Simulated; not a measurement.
# Si3N4 (P6_3/m): Cl_N, q = 0

Aim: the structure, spin and electronic states of Cl_N in Si3N4 (P6_3/m) with charge 0. The model is a cell of 126 host atoms with 1 N taken out and 1 Cl put in.

Calculated with an electronic-structure code; plane-wave PAW DFT, PBEsol; relaxation and single points of a defect supercell.

**1. Starting point**

The cell holds 126 atoms: 54 Si, 71 N and 1 Cl. Its edges and angles: a = 13.206 Å, b = 13.206 Å, c = 8.731 Å, α = 90.0°, β = 90.0°, γ = 120.0°. It derives from Si3N4 (space group P6_3/m). Nearest the centre at fractional (0.576, 0.453, 0.583): Cl83 at 0.00 Å, Si101 at 1.74 Å, Si59 at 1.74 Å, Si56 at 1.74 Å, N62 at 2.78 Å, N123 at 2.82 Å, N81 at 2.82 Å, N116 at 2.82 Å.

Known beforehand: the electronic dielectric constant, (4.29, 4.29, 4.37), and the static one, (8.29, 8.29, 8.25), from a response run on this crystal (DFPT, PBEsol) at that run's own cell.

The cell's shortest repeat is 8.7 Å.

**2. Relaxing the atoms, PBEsol**

Random displacements of about 0.05 Å break the site symmetry at the start, so that the relaxation can reach a distorted minimum if there is one. Forces are taken at one point at (¼, ¼, ¼).

q0.relax/input.yaml reads:

```yaml
crystal:
  lattice:
    - [11.43668588, 6.60297367, 0.0]
    - [-11.43668588, 6.60297367, 0.0]
    - [0.0, 0.0, 8.73076733]
  atoms:
    - { symbol: Si, position: [0.01950046, 0.80655545, 0.25] }
    - { symbol: Si, position: [0.3528338, 0.47322211, 0.25] }
    - { symbol: Si, position: [0.68616713, 0.13988878, 0.25] }
    - { symbol: Si, position: [0.21294502, 0.01950046, 0.08333333] }
    - { symbol: Si, position: [0.54627835, 0.68616713, 0.08333333] }
    - { symbol: Si, position: [0.87961168, 0.3528338, 0.08333333] }
    - { symbol: Si, position: [0.13988878, 0.45372165, 0.08333333] }
    - { symbol: Si, position: [0.47322211, 0.12038832, 0.08333333] }
    - { symbol: Si, position: [0.80655545, 0.78705498, 0.08333333] }
    - { symbol: Si, position: [0.19344455, 0.21294502, 0.25] }
    - { symbol: Si, position: [0.52677789, 0.87961168, 0.25] }
    - { symbol: Si, position: [0.86011122, 0.54627835, 0.25] }
    - { symbol: Si, position: [0.12038832, 0.6471662, 0.25] }
    - { symbol: Si, position: [0.45372165, 0.31383287, 0.25] }
    - { symbol: Si, position: [0.78705498, 0.98049954, 0.25] }
    - { symbol: Si, position: [0.31383287, 0.86011122, 0.08333333] }
    - { symbol: Si, position: [0.6471662, 0.52677789, 0.08333333] }
    - { symbol: Si, position: [0.98049954, 0.19344455, 0.08333333] }
    - { symbol: "N", position: [0.0, 0.66666667, 0.25] }
    - { symbol: "N", position: [0.33333333, 0.33333333, 0.25] }
    - { symbol: "N", position: [0.66666667, 0.0, 0.25] }
    - { symbol: "N", position: [0.0, 0.33333333, 0.08333333] }
    - { symbol: "N", position: [0.33333333, 0.0, 0.08333333] }
    - { symbol: "N", position: [0.66666667, 0.66666667, 0.08333333] }
    - { symbol: "N", position: [0.21345843, 0.45653274, 0.25] }
    - { symbol: "N", position: [0.54679176, 0.12319941, 0.25] }
    - { symbol: "N", position: [0.8801251, 0.78986608, 0.25] }
    - { symbol: "N", position: [0.09025902, 0.8801251, 0.08333333] }
    - { symbol: "N", position: [0.42359235, 0.54679176, 0.08333333] }
    - { symbol: "N", position: [0.75692569, 0.21345843, 0.08333333] }
    - { symbol: "N", position: [0.12319941, 0.57640765, 0.08333333] }
    - { symbol: "N", position: [0.45653274, 0.24307431, 0.08333333] }
    - { symbol: "N", position: [0.78986608, 0.90974098, 0.08333333] }
    - { symbol: "N", position: [0.21013392, 0.09025902, 0.25] }
    - { symbol: "N", position: [0.54346726, 0.75692569, 0.25] }
    - { symbol: "N", position: [0.87680059, 0.42359235, 0.25] }
    - { symbol: "N", position: [0.1198749, 0.21013392, 0.08333333] }
    - { symbol: "N", position: [0.45320824, 0.87680059, 0.08333333] }
    - { symbol: "N", position: [0.78654157, 0.54346726, 0.08333333] }
    - { symbol: "N", position: [0.24307431, 0.78654157, 0.25] }
    - { symbol: "N", position: [0.57640765, 0.45320824, 0.25] }
    - { symbol: "N", position: [0.90974098, 0.1198749, 0.25] }
    - { symbol: Si, position: [0.01950046, 0.80655545, 0.58333333] }
    - { symbol: Si, position: [0.3528338, 0.47322211, 0.58333333] }
    - { symbol: Si, position: [0.68616713, 0.13988878, 0.58333333] }
    - { symbol: Si, position: [0.21294502, 0.01950046, 0.41666667] }
    - { symbol: Si, position: [0.54627835, 0.68616713, 0.41666667] }
    - { symbol: Si, position: [0.87961168, 0.3528338, 0.41666667] }
    - { symbol: Si, position: [0.13988878, 0.45372165, 0.41666667] }
    - { symbol: Si, position: [0.47322211, 0.12038832, 0.41666667] }
    - { symbol: Si, position: [0.80655545, 0.78705498, 0.41666667] }
    - { symbol: Si, position: [0.19344455, 0.21294502, 0.58333333] }
    - { symbol: Si, position: [0.52677789, 0.87961168, 0.58333333] }
    - { symbol: Si, position: [0.86011122, 0.54627835, 0.58333333] }
    - { symbol: Si, position: [0.12038832, 0.6471662, 0.58333333] }
    - { symbol: Si, position: [0.45372165, 0.31383287, 0.58333333] }
    - { symbol: Si, position: [0.78705498, 0.98049954, 0.58333333] }
    - { symbol: Si, position: [0.31383287, 0.86011122, 0.41666667] }
    - { symbol: Si, position: [0.6471662, 0.52677789, 0.41666667] }
    - { symbol: Si, position: [0.98049954, 0.19344455, 0.41666667] }
    - { symbol: "N", position: [0.0, 0.66666667, 0.58333333] }
    - { symbol: "N", position: [0.33333333, 0.33333333, 0.58333333] }
    - { symbol: "N", position: [0.66666667, 0.0, 0.58333333] }
    - { symbol: "N", position: [0.0, 0.33333333, 0.41666667] }
    - { symbol: "N", position: [0.33333333, 0.0, 0.41666667] }
    - { symbol: "N", position: [0.66666667, 0.66666667, 0.41666667] }
    - { symbol: "N", position: [0.21345843, 0.45653274, 0.58333333] }
    - { symbol: "N", position: [0.54679176, 0.12319941, 0.58333333] }
    - { symbol: "N", position: [0.8801251, 0.78986608, 0.58333333] }
    - { symbol: "N", position: [0.09025902, 0.8801251, 0.41666667] }
    - { symbol: "N", position: [0.42359235, 0.54679176, 0.41666667] }
    - { symbol: "N", position: [0.75692569, 0.21345843, 0.41666667] }
    - { symbol: "N", position: [0.12319941, 0.57640765, 0.41666667] }
    - { symbol: "N", position: [0.45653274, 0.24307431, 0.41666667] }
    - { symbol: "N", position: [0.78986608, 0.90974098, 0.41666667] }
    - { symbol: "N", position: [0.21013392, 0.09025902, 0.58333333] }
    - { symbol: "N", position: [0.54346726, 0.75692569, 0.58333333] }
    - { symbol: "N", position: [0.87680059, 0.42359235, 0.58333333] }
    - { symbol: "N", position: [0.1198749, 0.21013392, 0.41666667] }
    - { symbol: "N", position: [0.45320824, 0.87680059, 0.41666667] }
    - { symbol: "N", position: [0.78654157, 0.54346726, 0.41666667] }
    - { symbol: "N", position: [0.24307431, 0.78654157, 0.58333333] }
    - { symbol: Cl, position: [0.57640765, 0.45320824, 0.58333333] }
    - { symbol: "N", position: [0.90974098, 0.1198749, 0.58333333] }
    - { symbol: Si, position: [0.01950046, 0.80655545, 0.91666667] }
    - { symbol: Si, position: [0.3528338, 0.47322211, 0.91666667] }
    - { symbol: Si, position: [0.68616713, 0.13988878, 0.91666667] }
    - { symbol: Si, position: [0.21294502, 0.01950046, 0.75] }
    - { symbol: Si, position: [0.54627835, 0.68616713, 0.75] }
    - { symbol: Si, position: [0.87961168, 0.3528338, 0.75] }
    - { symbol: Si, position: [0.13988878, 0.45372165, 0.75] }
    - { symbol: Si, position: [0.47322211, 0.12038832, 0.75] }
    - { symbol: Si, position: [0.80655545, 0.78705498, 0.75] }
    - { symbol: Si, position: [0.19344455, 0.21294502, 0.91666667] }
    - { symbol: Si, position: [0.52677789, 0.87961168, 0.91666667] }
    - { symbol: Si, position: [0.86011122, 0.54627835, 0.91666667] }
    - { symbol: Si, position: [0.12038832, 0.6471662, 0.91666667] }
    - { symbol: Si, position: [0.45372165, 0.31383287, 0.91666667] }
    - { symbol: Si, position: [0.78705498, 0.98049954, 0.91666667] }
    - { symbol: Si, position: [0.31383287, 0.86011122, 0.75] }
    - { symbol: Si, position: [0.6471662, 0.52677789, 0.75] }
    - { symbol: Si, position: [0.98049954, 0.19344455, 0.75] }
    - { symbol: "N", position: [0.0, 0.66666667, 0.91666667] }
    - { symbol: "N", position: [0.33333333, 0.33333333, 0.91666667] }
    - { symbol: "N", position: [0.66666667, 0.0, 0.91666667] }
    - { symbol: "N", position: [0.0, 0.33333333, 0.75] }
    - { symbol: "N", position: [0.33333333, 0.0, 0.75] }
    - { symbol: "N", position: [0.66666667, 0.66666667, 0.75] }
    - { symbol: "N", position: [0.21345843, 0.45653274, 0.91666667] }
    - { symbol: "N", position: [0.54679176, 0.12319941, 0.91666667] }
    - { symbol: "N", position: [0.8801251, 0.78986608, 0.91666667] }
    - { symbol: "N", position: [0.09025902, 0.8801251, 0.75] }
    - { symbol: "N", position: [0.42359235, 0.54679176, 0.75] }
    - { symbol: "N", position: [0.75692569, 0.21345843, 0.75] }
    - { symbol: "N", position: [0.12319941, 0.57640765, 0.75] }
    - { symbol: "N", position: [0.45653274, 0.24307431, 0.75] }
    - { symbol: "N", position: [0.78986608, 0.90974098, 0.75] }
    - { symbol: "N", position: [0.21013392, 0.09025902, 0.91666667] }
    - { symbol: "N", position: [0.54346726, 0.75692569, 0.91666667] }
    - { symbol: "N", position: [0.87680059, 0.42359235, 0.91666667] }
    - { symbol: "N", position: [0.1198749, 0.21013392, 0.75] }
    - { symbol: "N", position: [0.45320824, 0.87680059, 0.75] }
    - { symbol: "N", position: [0.78654157, 0.54346726, 0.75] }
    - { symbol: "N", position: [0.24307431, 0.78654157, 0.91666667] }
    - { symbol: "N", position: [0.57640765, 0.45320824, 0.91666667] }
    - { symbol: "N", position: [0.90974098, 0.1198749, 0.91666667] }
  host:
    repeats: [1, 1, 3]
    atoms:
      - { symbol: Si, position: [0.01950046, 0.80655545, 0.75] }
      - { symbol: Si, position: [0.3528338, 0.47322211, 0.75] }
      # ... 40 more atoms of the perfect host
basis:
  ecutwfc: 420
  xc_grid: 2
hamiltonian:
  xc: pbesol
  pseudopotentials: { kind: paw, paw: { folder: soft_1 }, xc_functional: pbe }
kpoints:
  mp_grid: { grid: [1, 1, 1], shift: [0.25, 0.25, 0.25] }
scf:
  occupations: { method: fixed }
  max_iter: 60
output:
  forces: true
  charged_corrections:
    epsilon: [4.29, 4.29, 4.37]
    static_epsilon: [8.29, 8.29, 8.25]
    defect_position: [0.576408, 0.453208, 0.583333]
relax:
  f_tol: 0.02
  max_steps: 80
  random_displacement: { amplitude: 0.05, seed: 2179 }
checkpoint:
  write: "../q0.relax.run"
  compress: false
  write_wavefunctions: true
  write_every: 100000
```

The run is started by

```console
$ dft run input.yaml --threads 4 --pin off --max-ram 15073MiB --backend cpu --events-out ev --progress --plain --runs-dir out
```

Numbers of over 12 decimals in the logs are rounded to 6 here.

Output:

```text
[... repeated set-up lines and file paths are left out, and long positions are rounded to six places ...]
Engine: dft, x86_64-unknown-linux-gnu
Pseudopotentials: kind: paw
Pseudopotential: Si, paw, valence charge 4, recommended cutoff 420 eV (normal), soft_1/Si.paw
Pseudopotential: N, paw, valence charge 5, recommended cutoff 420 eV (normal), soft_1/N.paw
Pseudopotential: Cl, paw, valence charge 7, recommended cutoff 420 eV (normal), soft_1/Cl.paw
Functional definition: PBEsol
  exchange = pbesol_x
  correlation = pbesol_c
Crystal: 126 atoms, lattice volume = 1318.628 Å³
Basis set: ecut = 420 eV, 25805 PW (Γ), exchange–correlation on 180×180×120 points (8 copies of the dense FFT grid, shifted against one another)
Bands: 415, of which v1, the nominal top of the filled ones, is band 289 counted from 1 (288 counted from 0)
Symmetry: 1 space group operations
k-points: 1
Non-local potential: Si, projectors of the file, l = 0: 2, l = 1: 2, l = 2: 1
Non-local potential: N, projectors of the file, l = 0: 2, l = 1: 2, l = 2: 1
Non-local potential: Cl, projectors of the file, l = 0: 2, l = 1: 2, l = 2: 1
PAW form: soft (Blöchl's): semilocal exchange-correlation on the pseudo side does not see the compensation charge
PAW frozen core: Si, regenerated for the run's functional, and the local potential with it (the file was generated under x = pbe(κ = 0.804, μ = 0.219515), c = pbe(β = 0.066725))
PAW frozen core: N, regenerated for the run's functional, and the local potential with it (the file was generated under x = pbe(κ = 0.804, μ = 0.219515), c = pbe(β = 0.066725))
PAW frozen core: Cl, regenerated for the run's functional, and the local potential with it (the file was generated under x = pbe(κ = 0.804, μ = 0.219515), c = pbe(β = 0.066725))
PAW one-centre angular grid: Si, 110 points (default); XC on 64 Gauss nodes
PAW one-centre angular grid: N, 110 points (default); XC on 64 Gauss nodes
PAW one-centre angular grid: Cl, 110 points (default); XC on 64 Gauss nodes
Initial density: superposition of atomic densities (chi_scale 0.1, normalization cell, long waves kept (reshape's long-wave potential 0.09 eV rms))
Initial wavefunctions: pseudopotential atomic-orbital guess
Functional: x = pbesol(κ = 0.804, μ = 0.123457), c = pbesol(β = 0.046)
SCF iter   1: F=—  HF=-61723.666220 eV  |F-HF|=—  |Δ(HF+E_count)|=         —  Δρ=1.48e-1  dr2=3.08e2  ethr=3.10e-3  ⟨swp⟩=8.0  Hψ=1651  notcnv=0  defer=123
preconditioner: auto → Resta (q_TF=auto, 2.378 Å⁻¹)  ε∞=3.6  [insulator: Δε(μ)=0.309 eV  Ē_g=15.363 eV  n_scr=282 (ndim 8)  ℏωp=24.6 eV  f_vac=0.010  ε∞_Penn≈3.6]
SCF iter   2: F=—  HF=-61630.335059 eV  |F-HF|=—  |Δ(HF+E_count)|=    9.33e1  Δρ=4.88e-2  dr2=1.82e1  ethr=3.10e-3  ⟨swp⟩=5.0  Hψ=940  notcnv=0  defer=124
SCF iter   3: F=—  HF=-61626.817790 eV  |F-HF|=—  |Δ(HF+E_count)|=    3.52e0  Δρ=2.38e-2  dr2=4.21e0  ethr=3.10e-3  ⟨swp⟩=3.0  Hψ=428  notcnv=0  defer=124
SCF iter   4: F=—  HF=-61626.155885 eV  |F-HF|=—  |Δ(HF+E_count)|=   6.62e-1  Δρ=2.74e-3  dr2=1.03e-1  ethr=7.29e-4  ⟨swp⟩=4.0  Hψ=718  notcnv=0  defer=124
SCF iter   5: F=—  HF=-61626.174816 eV  |F-HF|=—  |Δ(HF+E_count)|=   1.89e-2  Δρ=1.41e-3  dr2=2.89e-2  ethr=1.78e-5  ⟨swp⟩=4.0  Hψ=587  notcnv=0  defer=124
SCF iter   6: F=—  HF=-61626.184391 eV  |F-HF|=—  |Δ(HF+E_count)|=   9.58e-3  Δρ=3.44e-4  dr2=2.49e-3  ethr=5.01e-6  ⟨swp⟩=3.0  Hψ=532  notcnv=0  defer=124
SCF iter   7: F=—  HF=-61626.186330 eV  |F-HF|=—  |Δ(HF+E_count)|=   1.94e-3  Δρ=2.32e-4  dr2=8.09e-4  ethr=4.31e-7  ⟨swp⟩=3.0  Hψ=709  notcnv=0  defer=124
SCF iter   8: F=—  HF=-61626.186720 eV  |F-HF|=—  |Δ(HF+E_count)|=   3.90e-4  Δρ=9.88e-5  dr2=1.41e-4  ethr=1.40e-7  ⟨swp⟩=3.0  Hψ=569  notcnv=0  defer=124
SCF iter   9: F=—  HF=-61626.186819 eV  |F-HF|=—  |Δ(HF+E_count)|=   9.91e-5  Δρ=3.00e-5  dr2=1.41e-5  ethr=2.43e-8  ⟨swp⟩=3.0  Hψ=583  notcnv=0  defer=124
SCF iter  10: F=-61626.186833 eV  HF=-61626.186832 eV  |F-HF|=8.57e-7  |Δ(HF+E_count)|=   1.31e-5  Δρ=1.03e-5  dr2=1.38e-6  ethr=1.73e-9  ⟨swp⟩=5.0  Hψ=1215  notcnv=0
SCF 1 converged in 10 iterations: F = -61626.186833 eV  dr2 = 1.38e-6
  greatest PAW one-centre occupation: 0.917 electrons in one spin orbital (limit 2), on the Cl atom at site 82 (counted from 0), in its partial waves of l = 0
relax step   1: F+E_penalty+E_count = -61626.18683272 eV  Δ(F+E_penalty+E_count) = +0.000e0 eV  max|allowed force component| = 1.766e1 eV/Å  Δτ_max = 0.0000 Å  (10 SCF iters, dr2 threshold 1.00e-5 eV, accepted)
[...]
relax step   2: F+E_penalty+E_count = -61633.26318919 eV  Δ(F+E_penalty+E_count) = -7.076e0 eV  max|allowed force component| = 7.187e0 eV/Å  Δτ_max = 0.1948 Å  (6 SCF iters, dr2 threshold 1.00e-4 eV, accepted)
relax step   3: F+E_penalty+E_count = -61636.62528837 eV  Δ(F+E_penalty+E_count) = -3.362e0 eV  max|allowed force component| = 2.240e0 eV/Å  Δτ_max = 0.1996 Å  (6 SCF iters, dr2 threshold 1.00e-4 eV, accepted)
relax step   4: F+E_penalty+E_count = -61637.20016539 eV  Δ(F+E_penalty+E_count) = -5.749e-1 eV  max|allowed force component| = 2.395e0 eV/Å  Δτ_max = 0.2000 Å  (5 SCF iters, dr2 threshold 1.00e-4 eV, accepted)
[...]
relax step  16: F+E_penalty+E_count = -61640.95418018 eV  Δ(F+E_penalty+E_count) = -3.272e-2 eV  max|allowed force component| = 2.875e-1 eV/Å  Δτ_max = 0.2000 Å  (6 SCF iters, dr2 threshold 2.09e-5 eV, accepted)
relax step  17: F+E_penalty+E_count = -61640.97317760 eV  Δ(F+E_penalty+E_count) = -1.900e-2 eV  max|allowed force component| = 1.978e-1 eV/Å  Δτ_max = 0.0383 Å  (5 SCF iters, dr2 threshold 3.34e-5 eV, accepted)
relax step  18: F+E_penalty+E_count = -61640.98153773 eV  Δ(F+E_penalty+E_count) = -8.360e-3 eV  max|allowed force component| = 9.540e-1 eV/Å  Δτ_max = 0.2000 Å  (6 SCF iters, dr2 threshold 1.85e-5 eV, accepted)
relax step  19: F+E_penalty+E_count = -61641.04994248 eV  Δ(F+E_penalty+E_count) = -6.840e-2 eV  max|allowed force component| = 5.188e-1 eV/Å  Δτ_max = 0.0345 Å  (4 SCF iters, dr2 threshold 1.00e-4 eV, accepted)
relax step  20: F+E_penalty+E_count = -61641.10956934 eV  Δ(F+E_penalty+E_count) = -5.963e-2 eV  max|allowed force component| = 3.124e-1 eV/Å  Δτ_max = 0.1956 Å  (5 SCF iters, dr2 threshold 7.96e-5 eV, accepted)
relax step  21: F+E_penalty+E_count = -61641.13399860 eV  Δ(F+E_penalty+E_count) = -2.443e-2 eV  max|allowed force component| = 1.830e-1 eV/Å  Δτ_max = 0.0773 Å  (4 SCF iters, dr2 threshold 2.89e-5 eV, accepted)
relax step  22: F+E_penalty+E_count = -61641.05221155 eV  Δ(F+E_penalty+E_count) = +8.179e-2 eV  max|allowed force component| = 7.423e-1 eV/Å  Δτ_max = 0.2000 Å  (6 SCF iters, dr2 threshold 1.15e-5 eV, rejected (line search))
relax step  23: F+E_penalty+E_count = -61641.14412590 eV  Δ(F+E_penalty+E_count) = -1.013e-2 eV  max|allowed force component| = 1.521e-1 eV/Å  Δτ_max = 0.0956 Å  (8 SCF iters, accepted)
relax step  24: F+E_penalty+E_count = -61641.14978448 eV  Δ(F+E_penalty+E_count) = -5.659e-3 eV  max|allowed force component| = 4.916e-2 eV/Å  Δτ_max = 0.0305 Å  (5 SCF iters, dr2 threshold 7.93e-6 eV, accepted)
relax step  25: F+E_penalty+E_count = -61641.14965640 eV  Δ(F+E_penalty+E_count) = +1.281e-4 eV  max|allowed force component| = 7.820e-2 eV/Å  Δτ_max = 0.0072 Å  (6 SCF iters, rejected (line search))
relax step  26: F+E_penalty+E_count = -61641.14978466 eV  Δ(F+E_penalty+E_count) = -1.822e-7 eV  max|allowed force component| = 4.915e-2 eV/Å  Δτ_max = 0.0000 Å  (6 SCF iters, accepted)
relax step  27: F+E_penalty+E_count = -61641.14966066 eV  Δ(F+E_penalty+E_count) = +1.240e-4 eV  max|allowed force component| = 7.795e-2 eV/Å  Δτ_max = 0.0072 Å  (6 SCF iters, rejected (line search))
[...]
relax step  28: F+E_penalty+E_count = -61641.15055324 eV  Δ(F+E_penalty+E_count) = -7.686e-4 eV  max|allowed force component| = 1.010e-2 eV/Å  Δτ_max = 0.0036 Å  (5 SCF iters, accepted)
NSCF: frozen V_eff on 1 k-points
the band table was solved once a step of the walk had ended and its energy, with any forces and stress, was formed, with the checks that follow a solve (2156 applications of the Hamiltonian). They found nothing against the state; [...]
SCF converged after 5 iterations
Free energy (F): -61641.150553 eV
Harris-Foulkes:  -61641.150553 eV  (|F-HF|=5.24e-10)
Internal energy: -61641.150553 eV  (E = F + TS)
E sigma→0 (E₀):  -61641.150553 eV
Fermi energy:    8.672106 eV
--- Per-component energies (eV) ---
  E_band       = 551.787073
  E_kinetic    = 11972.141121
  E_local      = -18010.786307  (includes V_loc(G=0)·N_el)
  E_nonlocal   = 3668.159420
  E_hartree    = 6337.567897
  E_xc         = -7421.884622
  E_vxc        = -8173.560084  (∫ρ·V_xc dr)
  E_paw        = -36311.869366  (= ΣΔE_a)
  E_vpaw       = -1579.362634  (= ΣTr[D̂ρ^β])
  E_aug_tail   = 0.063785  (compensation charges beyond the density's cutoff)
  E_ewald      = -21878.320207
  E_core_change = 3.777726  (= ΣΔE_core)
  E_smearing   = -0.000000  (= −TS)
  E_closure    = -0.000000  (closes the sum)
  Σ components = -61641.150553   (vs F -61641.150553, Δ=0.00e0)
--- Forces (eV/Å), atoms counted from 1 ---
  atom   1  Si    -0.00110191    -0.00065093    -0.00045001
  atom   2  Si    -0.00068551     0.00114722    -0.00066323
  [... 53 atoms left out ...]
  atom  56  Si    -0.00713354     0.00457920     0.00077307
  [... 2 atoms left out ...]
  atom  59  Si    -0.00104126    -0.00099406    -0.00525367
  [... 2 atoms left out ...]
  atom  62  N      0.00237960    -0.00746545     0.00052327
  [... 11 atoms left out ...]
  atom  74  N     -0.00125085     0.00385653    -0.00197290
  [... 6 atoms left out ...]
  atom  81  N     -0.00450513    -0.00958231    -0.00023079
  [... 1 atom left out ...]
  atom  83  Cl    -0.01009601     0.00337253     0.00017979
  [... 17 atoms left out ...]
  atom 101  Si    -0.00476403     0.00157892     0.00971612
  [... 6 atoms left out ...]
  atom 108  N      0.00791250    -0.00072578    -0.00265177
  [... 7 atoms left out ...]
  atom 116  N     -0.00368877    -0.00638428    -0.00296012
  [... 6 atoms left out ...]
  atom 123  N     -0.00396605    -0.00423759    -0.00401220
  [... 3 atoms left out ...]
  max |Σ_I F_I| component: 1.81e-4 eV/Å
--- Band table (eV) ---
  k-point 0: bands = ["-10.0600", "-9.6109", "-9.5890", "-9.3040", [... 407 left out ...] "17.1696", "17.1946", "17.2157", "17.2359"]
--- Relaxed structure (28 steps of the walk, 25 accepted, 0 SCFs on fresh bases) ---
  F+E_penalty+E_count = -61641.15055324 eV   max|allowed force component| = 1.010e-2 eV/Å
  atoms:
    - { symbol: Si, position: [0.019902, 0.809110, 0.249617] }
    - { symbol: Si, position: [0.353241, 0.473789, 0.249903] }
    [... 53 atoms left out ...]
    - { symbol: Si, position: [0.385769, 0.244552, 0.584982] }
    [... 2 atoms left out ...]
    - { symbol: Si, position: [0.648437, 0.531775, 0.431965] }
    [... 2 atoms left out ...]
    - { symbol: N, position: [0.325582, 0.331381, 0.583382] }
    [... 11 atoms left out ...]
    - { symbol: N, position: [0.446797, 0.234280, 0.416997] }
    [... 6 atoms left out ...]
    - { symbol: N, position: [0.790307, 0.550926, 0.417766] }
    [... 1 atom left out ...]
    - { symbol: Cl, position: [0.648718, 0.351855, 0.643626] }
    [... 17 atoms left out ...]
    - { symbol: Si, position: [0.650391, 0.521983, 0.729001] }
    [... 6 atoms left out ...]
    - { symbol: N, position: [0.665659, 0.665066, 0.749058] }
    [... 7 atoms left out ...]
    - { symbol: N, position: [0.431256, 0.223591, 0.758908] }
    [... 6 atoms left out ...]
    - { symbol: N, position: [0.800786, 0.568189, 0.750586] }
    [... 3 atoms left out ...]
```

Elapsed: 6.4 min, on 4 threads of Intel Xeon Platinum 8124M at 3.00GHz (Skylake/Cascade Lake), shared host; peak memory 3.1 GiB.

(Continued in part 2 of 2.)

[Logs are printed without paths, hosts, clocks, repeated set-up lines and the standing remarks that a program may print on its own settings, such as how far it seeks lower states.]

[Hosts, paths, dates, database ids (printed as entryN), source tags and the programs' standing remarks are cut or masked in the printed files.]

[A defect's name tells the site on which it was built; relaxed atoms can leave that site.]

[For some hosts the program warned that the k-mesh of the response run may be too coarse for force constants and the static dielectric constant; such warnings are not shown here.]
